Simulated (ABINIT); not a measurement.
BaAlSiH (P3m1), treated twice.

```
Ba Al Si H
1.0
     4.33423    0.00000    0.00000
    -2.16711    3.75355    0.00000
     0.00000    0.00000    5.26255
Ba Al Si H
1 1 1 1
Direct
  0.00000 0.00000 0.00044
  0.66667 0.33333 0.46525
  0.33333 0.66667 0.54231
  0.66667 0.33333 0.13491
```

The cell and positions are those that the Materials Project relaxed with its own functionals (PBE, PBE+U or r2SCAN), kept fixed. Spin-orbit coupling is left out unless a run names it.

The first (ABINIT, G0W0 on LDA, norm-conserving files, 3×3×2 mesh, 88 bands, screening to 106.1 eV, Godby-Needs plasmon pole) moved the gap on the mesh from 1.07 eV to 1.46 eV.

What gap does the second give (ABINIT, evGW on LDA, norm-conserving files, 3×3×2 mesh, 88 bands, screening to 106.1 eV, Godby-Needs plasmon pole, carried to self-consistency)?

1.58 eV, that is +0.11 eV from the first. Updating W too weakens the screening and widens the gap further.

A denser mesh or path gives a starting gap of 0.66 eV: the GW mesh misses a band edge, so its gaps are not the fundamental one.

The 3×3×2 mesh is coarse for this cell, which bears on the long-range parts of exchange and screening.

Measured cost of this study's runs, whether or not they are used above (ABINIT, LDA, BaAlSiH, 4 atoms, cutoff 31 Ha), all on 8 MPI ranks of Arm Neoverse V1, shared host:

| run | k-mesh | bands | screening cutoff | frequencies | runs | wall time |
| --- | --- | --- | --- | --- | --- | --- |
| SCF | 6×6×4 | – | – | – | 1 | 13 s |
| states at fixed density | 3×3×2 | 96 | – | – | 1 | 19 s |
| screening | 3×3×2 | 88 | 3.9 Ha | plasmon pole | 1 | 7.4 s |
| G0W0 self-energy | 3×3×2 | 88 | 3.9 Ha | plasmon pole | 1 | 7 s |
| screening, one cycle | 3×3×2 | 88 | 3.9 Ha | plasmon pole | 4 | 5.1 to 5.8 s each |
| evGW self-energy, one cycle | 3×3×2 | 88 | 3.9 Ha | plasmon pole | 2 | 27 s each |

Each time is that of one step. Some steps read the files of earlier runs, which need not all be listed here.

[Paths, hosts, dates, memory and timing lines, banners, echoed tables and standing remarks are left out of the program output.]

[Logs are printed without paths, hosts, clocks, repeated set-up lines and the standing remarks that a program may print on its own settings, such as how far it seeks lower states.]

[Runs of the session that timed out or met a known fault of the program may be left out.]

[Hosts, paths, dates, database ids (printed as entryN), source tags and the programs' standing remarks are cut or masked in the printed files.]

[G0W0 gaps are taken among the corrected bands and points alone; a level outside them can change the order at an edge.]

[Where the unnamed code stands beside ABINIT at settings called matched, ABINIT's density can come from a denser mesh and the files from another edition; pairs whose starting gaps differed by over 0.03 eV were left out, so agreement reads better than it is.]
